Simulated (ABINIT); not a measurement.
An input for ABINIT 10.8.3 (MgTe (F-43m)):

```
acell 3*1.0 Angstrom
rprim 
  0.000000000000 3.231998823900 3.231998823900
  3.231998823900 0.000000000000 3.231998823900
  3.231998823900 3.231998823900 0.000000000000
ntypat 2
znucl 12 52
natom 2
typat 1 2
xred 
  0.000000000000 0.000000000000 0.000000000000
  0.750000000000 0.750000000000 0.750000000000
pp_dirpath "pseudos"
pseudos "Mg.upf, Te.upf"
ecut 39
ngkpt 4 4 4
nshiftk 1
shiftk 0 0 0
kptopt 1
chksymbreak 0
istwfk *1
occopt 1
irdwfk 1
optdriver 4
nband 61
gwcalctyp 10
ecutsigx 39
symsigma 1
nkptgw 8
kptgw 
  0.0000000000 0.0000000000 0.0000000000
  0.2500000000 0.0000000000 0.0000000000
  0.5000000000 0.0000000000 0.0000000000
  0.2500000000 0.2500000000 0.0000000000
  0.5000000000 0.2500000000 0.0000000000
  -0.2500000000 0.2500000000 0.0000000000
  0.5000000000 0.5000000000 0.0000000000
  -0.2500000000 0.5000000000 0.2500000000
bdgw 
  15 24
  15 24
  15 24
  15 24
  15 24
  15 24
  15 24
  15 24
ecuteps 3.9
irdscr 1
ppmodel 1
irdqps 1
indata_prefix "in"
outdata_prefix "out"
tmpdata_prefix "tmp"
```

```sh
OMP_NUM_THREADS=1 mpirun -n 8 abinit run.abi > log
```

Estimate wall time and host memory on 8 MPI ranks of Arm Neoverse V1, shared host.

It took 31 s; on shared hardware allow 16 s to 62 s. Peak host memory was 2.7 GiB.

[Paths, hosts, dates, memory and timing lines, banners, echoed tables and standing remarks are left out of the program output.]

[Logs are printed without paths, hosts, clocks, repeated set-up lines and the standing remarks that a program may print on its own settings, such as how far it seeks lower states.]

[Runs of the session that timed out or met a known fault of the program may be left out.]

[Hosts, paths, dates, database ids (printed as entryN), source tags and the programs' standing remarks are cut or masked in the printed files.]

[G0W0 gaps are taken among the corrected bands and points alone; a level outside them can change the order at an edge.]

[Where the unnamed code stands beside ABINIT at settings called matched, ABINIT's density can come from a denser mesh and the files from another edition; pairs whose starting gaps differed by over 0.03 eV were left out, so agreement reads better than it is.]
